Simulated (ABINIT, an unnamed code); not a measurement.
# HCl (Imm2): one start, several treatments of the self-energy

Wanted: the gap of HCl (Imm2) under several approximations, with cost.

Calculated with ABINIT 10.8.3; LDA and many-body steps on it, plane waves.

This is a report of a sequence of runs, with most program output left out.

**1. Set-up**

The structure is orthorhombic, space group Imm2 (No. 44). The conventional cell has a = 4.251 Å, b = 5.748 Å, c = 4.344 Å, α = 90.00°, β = 90.00°, γ = 90.00°. Nearest to H lie 1 Cl at 1.28 Å. Cl has 1 H at 1.28 Å nearest. Farther neighbours and most contacts between anions are not listed.

The cell and positions are those that the Materials Project relaxed with its own functionals (PBE, PBE+U or r2SCAN), kept fixed.

**2. Empty states on the mesh, 4×4×4 mesh, 170 bands**

This step: ABINIT 10.8.3; DFT, LDA, plane waves, norm-conserving pseudopotentials.

The sums over transitions need many empty states on a uniform mesh; this step solves for them.

Contents of run.abi:

```
acell 3*1.0 Angstrom
rprim 
  -2.125369000000 2.874181000000 2.171904000000
  2.125369000000 -2.874181000000 2.171904000000
  2.125369000000 2.874181000000 -2.171904000000
ntypat 2
znucl 1 17
natom 2
typat 1 2
xred 
  0.686524000000 0.686524000000 0.000000000000
  0.981476000000 0.981476000000 0.000000000000
pp_dirpath "pseudos"
pseudos "H.upf, Cl.upf"
ecut 31
ngkpt 4 4 4
nshiftk 1
shiftk 0 0 0
kptopt 1
chksymbreak 0
irdden 1
istwfk *1
nband 170
prtvol 0
optdriver 6
gwr_task "HDIAGO"
paral_kgb 0
occopt 1
indata_prefix "in"
outdata_prefix "out"
tmpdata_prefix "tmp"
```

Run with:

```bash
$ OMP_NUM_THREADS=1 mpirun -n 4 abinit run.abi > log
```

Run time: 72 s. Hardware: 4 MPI ranks of Intel Xeon Platinum 8488C (Sapphire Rapids), shared host; peak memory 2.2 GiB.

This step gave:

* gap: 4.804 eV
* k of the valence top: 0, 0, 0
* k of the conduction bottom: 0, 0, 0
* least direct gap: 4.804 eV
* k points computed: 18
* lowest point of the top converged band, above the valence top: 115.3017 eV

On this mesh the gap is 4.804 eV.

The density comes from a self-consistent run that is not shown.

**3. Screening, 4×4×4 mesh, 68 bands, screening to 141.5 eV**

The RPA dielectric matrix is built and inverted for each q.

This step: RPA screening on LDA, plane waves, norm-conserving pseudopotentials.

Edit run.abi of step 2 so:

```diff
@@ -20,10 +20,11 @@
 chksymbreak 0
-irdden 1
 istwfk *1
-nband 170
-prtvol 0
-optdriver 6
-gwr_task "HDIAGO"
-paral_kgb 0
 occopt 1
+irdwfk 1
+optdriver 3
+nband 68
+ecuteps 5.2
+inclvkb 2
+awtr 1
+symchi 1
 indata_prefix "in"
```

The job ended after 16 s (4 MPI ranks; peak memory 0.68 GiB; 64 s of CPU time).

This step gave:

| Property | Result |
| --- | --- |
| ε∞ with local fields, on this mesh, along the program's q direction | 1.784 |
| the same without local fields | 2.117 |
| plasma frequency | 14.42 eV |
| plane waves in the screening matrix | 189 |

Local fields lower ε∞ by 16 %. On a Γ-centred mesh this coarse the value itself is usually too large, while a short band sum pulls it down.

**4. G0W0, Godby-Needs plasmon pole**

The self-energy is evaluated for the states that the input lists, and the levels follow from it, in one-shot runs by the linearised quasiparticle equation.

This step: G0W0 on LDA, plane waves, norm-conserving pseudopotentials.

Edit run.abi of step 3 so:

```diff
@@ -23,8 +23,15 @@
 irdwfk 1
-optdriver 3
+optdriver 4
 nband 68
+gwcalctyp 0
+ecutsigx 31
+symsigma 1
+nkptgw 1
+kptgw 
+  0.0000000000 0.0000000000 0.0000000000
+bdgw 
+  3 6
 ecuteps 5.2
-inclvkb 2
-awtr 1
-symchi 1
+irdscr 1
+ppmodel 1
 indata_prefix "in"
```

It took 3.9 s on 4 MPI ranks; peak memory 0.67 GiB; 15 s of CPU time.

This step gave:

```
G0W0 gap on the points computed              : 9.111 eV
starting gap on the mesh                     : 4.804 eV
k of the valence top                         : 0, 0, 0
k of the conduction bottom                   : 0, 0, 0
Z at the valence top                         : 0.823
Z at the conduction bottom                   : 0.878
least direct G0W0 gap on the computed points : 9.111 eV
```

The gap on the mesh goes from 4.80 eV to 9.11 eV, a correction of +4.31 eV.

**5. G0W0, von der Linden-Horsch plasmon pole**

Edit run.abi of step 4 so:

```diff
@@ -35,3 +35,3 @@
 irdscr 1
-ppmodel 1
+ppmodel 3
 indata_prefix "in"
```

Run time: 3.4 s. Hardware: 4 MPI ranks; peak memory 0.64 GiB; 13 s of CPU time.

Numbers from this step:

* G0W0 gap on the points computed: 9.485 eV
* starting gap on the mesh: 4.804 eV
* k of the valence top: 0, 0, 0
* k of the conduction bottom: 0, 0, 0
* Z at the valence top: 0.886
* Z at the conduction bottom: 0.927
* least direct G0W0 gap on the computed points: 9.485 eV

Against G0W0 in ABINIT (4×4×4 mesh, 68 bands, screening to 141.5 eV, Godby-Needs plasmon pole), the gap moves by +0.374 eV.

**6. G0W0, Hybertsen-Louie plasmon pole**

Edit run.abi of step 5 so:

```diff
@@ -35,3 +35,3 @@
 irdscr 1
-ppmodel 3
+ppmodel 2
 indata_prefix "in"
```

Run time: 3.9 s. Hardware: 4 MPI ranks; peak memory 0.64 GiB; 15 s of CPU time.

Numbers from this step:

* G0W0 gap on the points computed: 9.370 eV
* starting gap on the mesh: 4.804 eV
* k of the valence top: 0, 0, 0
* k of the conduction bottom: 0, 0, 0
* least direct G0W0 gap on the computed points: 9.370 eV

Against G0W0 in ABINIT (4×4×4 mesh, 68 bands, screening to 141.5 eV, Godby-Needs plasmon pole), the gap moves by +0.259 eV.

**7. One-shot Hartree-Fock**

This step: one-shot Hartree-Fock on LDA, plane waves, norm-conserving pseudopotentials.

Edit run.abi of step 6 so:

```diff
@@ -24,4 +24,4 @@
 optdriver 4
-nband 68
-gwcalctyp 0
+nband 8
+gwcalctyp 5
 ecutsigx 31
@@ -33,5 +33,4 @@
   3 6
-ecuteps 5.2
-irdscr 1
-ppmodel 2
+ixc_sigma 40
+fftgw 31
 indata_prefix "in"
```

Elapsed: 2 s, on 4 MPI ranks; peak memory 0.14 GiB; 7 s of CPU time.

This step gave:

```yaml
quasiparticle_gap_on_the_points_computed: 13.90 eV
starting_gap_on_the_mesh: 4.804 eV
k_of_the_valence_top: 0, 0, 0
k_of_the_conduction_bottom: 0, 0, 0
least_direct_quasiparticle_gap_on_the_computed_points: 13.90 eV
```

Against G0W0 in ABINIT (4×4×4 mesh, 68 bands, screening to 141.5 eV, Godby-Needs plasmon pole), the gap moves by +4.792 eV.

**8. Screening, 4×4×4 mesh, 68 bands, screening to 141.5 eV**

This step: RPA screening on LDA, plane waves, norm-conserving pseudopotentials.

Edit run.abi of step 7 so:

```diff
@@ -23,14 +23,14 @@
 irdwfk 1
-optdriver 4
-nband 8
-gwcalctyp 5
-ecutsigx 31
-symsigma 1
-nkptgw 1
-kptgw 
-  0.0000000000 0.0000000000 0.0000000000
-bdgw 
-  3 6
-ixc_sigma 40
-fftgw 31
+optdriver 3
+nband 68
+ecuteps 5.2
+inclvkb 2
+awtr 1
+symchi 1
+gwcalctyp 2
+nfreqre 16
+freqremax 40 eV
+nfreqim 8
+spmeth 1
+nomegasf 120
 indata_prefix "in"
```

Run time: 29 s. Hardware: 4 MPI ranks; peak memory 0.82 GiB; 1.9 min of CPU time.

This step gave:

```
ε∞ with local fields, on this mesh, along the program's q direction : 1.787
the same without local fields                                       : 2.120
plasma frequency                                                    : 14.42 eV
plane waves in the screening matrix                                 : 189
```

**9. G0W0, contour deformation**

This step: G0W0 on LDA, plane waves, norm-conserving pseudopotentials.

Edit run.abi of step 8 so:

```diff
@@ -23,14 +23,14 @@
 irdwfk 1
-optdriver 3
+optdriver 4
 nband 68
+gwcalctyp 2
+ecutsigx 31
+symsigma 1
+nkptgw 1
+kptgw 
+  0.0000000000 0.0000000000 0.0000000000
+bdgw 
+  3 6
 ecuteps 5.2
-inclvkb 2
-awtr 1
-symchi 1
-gwcalctyp 2
-nfreqre 16
-freqremax 40 eV
-nfreqim 8
-spmeth 1
-nomegasf 120
+irdscr 1
 indata_prefix "in"
```

Run time: 3.2 s. Hardware: 4 MPI ranks; peak memory 1.1 GiB.

Numbers from this step:

```yaml
g0w0_gap_on_the_points_computed: 9.093 eV
starting_gap_on_the_mesh: 4.804 eV
k_of_the_valence_top: 0, 0, 0
k_of_the_conduction_bottom: 0, 0, 0
least_direct_g0w0_gap_on_the_computed_points: 9.093 eV
```

Against G0W0 in ABINIT (4×4×4 mesh, 68 bands, screening to 141.5 eV, Godby-Needs plasmon pole), the gap moves by −0.018 eV.

**10. The runs together**

Times are wall times on 4 MPI ranks of Intel Xeon Platinum 8488C (Sapphire Rapids), shared host, good to a factor of about two. A run's time includes the screening step that it read.

| run | mesh | bands | screening cutoff (eV) | DFT gap (eV) | gap on the mesh (eV) | direct (eV) | ε∞ used | time |
| --- | --- | --- | --- | --- | --- | --- | --- | --- |
| G0W0, Godby-Needs plasmon pole | 4×4×4 | 68 | 141.5 | 4.804 | 9.111 | 9.111 | 1.78 | 20 s |
| G0W0, von der Linden-Horsch plasmon pole | 4×4×4 | 68 | 141.5 | 4.804 | 9.485 | 9.485 | 1.78 | 20 s |
| G0W0, Hybertsen-Louie plasmon pole | 4×4×4 | 68 | 141.5 | 4.804 | 9.370 | 9.370 | 1.78 | 20 s |
| one-shot Hartree-Fock | 4×4×4 | - | - | 4.804 | 13.903 | 13.903 | - | 2 s |
| G0W0, contour deformation | 4×4×4 | 68 | 141.5 | 4.804 | 9.093 | 9.093 | 1.79 | 32 s |

**11. What came out**

```yaml
g0w0_godby_needs_plasmon_pole: 9.111 eV
g0w0_von_der_linden_horsch_plasmon_pole: 9.485 eV
g0w0_hybertsen_louie_plasmon_pole: 9.370 eV
one_shot_hartree_fock: 13.903 eV
g0w0_contour_deformation: 9.093 eV
known_limits: not at the basis limit; coarse k mesh
```

In words: G0W0, von der Linden-Horsch plasmon pole: +0.374 eV against G0W0, Godby-Needs plasmon pole. G0W0, Hybertsen-Louie plasmon pole: +0.259 eV against G0W0, Godby-Needs plasmon pole. One-shot Hartree-Fock: +4.792 eV against G0W0, Godby-Needs plasmon pole. G0W0, contour deformation: −0.018 eV against G0W0, Godby-Needs plasmon pole. Bare exchange alone opens the gap to 13.90 eV; against G0W0, correlation takes back 4.79 eV. Bands and cutoff are finite, so the gap is not at the basis limit. The miss can reach some tenths of an eV and take either sign; the mesh is an error of its own. In the G0W0 runs levels were corrected at 1 k point alone, so a gap called «on the mesh» is the least over those, and an edge elsewhere would be missed. The 4×4×4 mesh is coarse for this cell, which bears on the long-range parts of exchange and screening.

[Paths, hosts, dates, memory and timing lines, banners, echoed tables and standing remarks are left out of the program output.]

[Logs are printed without paths, hosts, clocks, repeated set-up lines and the standing remarks that a program may print on its own settings, such as how far it seeks lower states.]

[Runs of the session that timed out or met a known fault of the program may be left out.]

[Hosts, paths, dates, database ids (printed as entryN), source tags and the programs' standing remarks are cut or masked in the printed files.]

[G0W0 gaps are taken among the corrected bands and points alone; a level outside them can change the order at an edge.]

[Where the unnamed code stands beside ABINIT at settings called matched, ABINIT's density can come from a denser mesh and the files from another edition; pairs whose starting gaps differed by over 0.03 eV were left out, so agreement reads better than it is.]
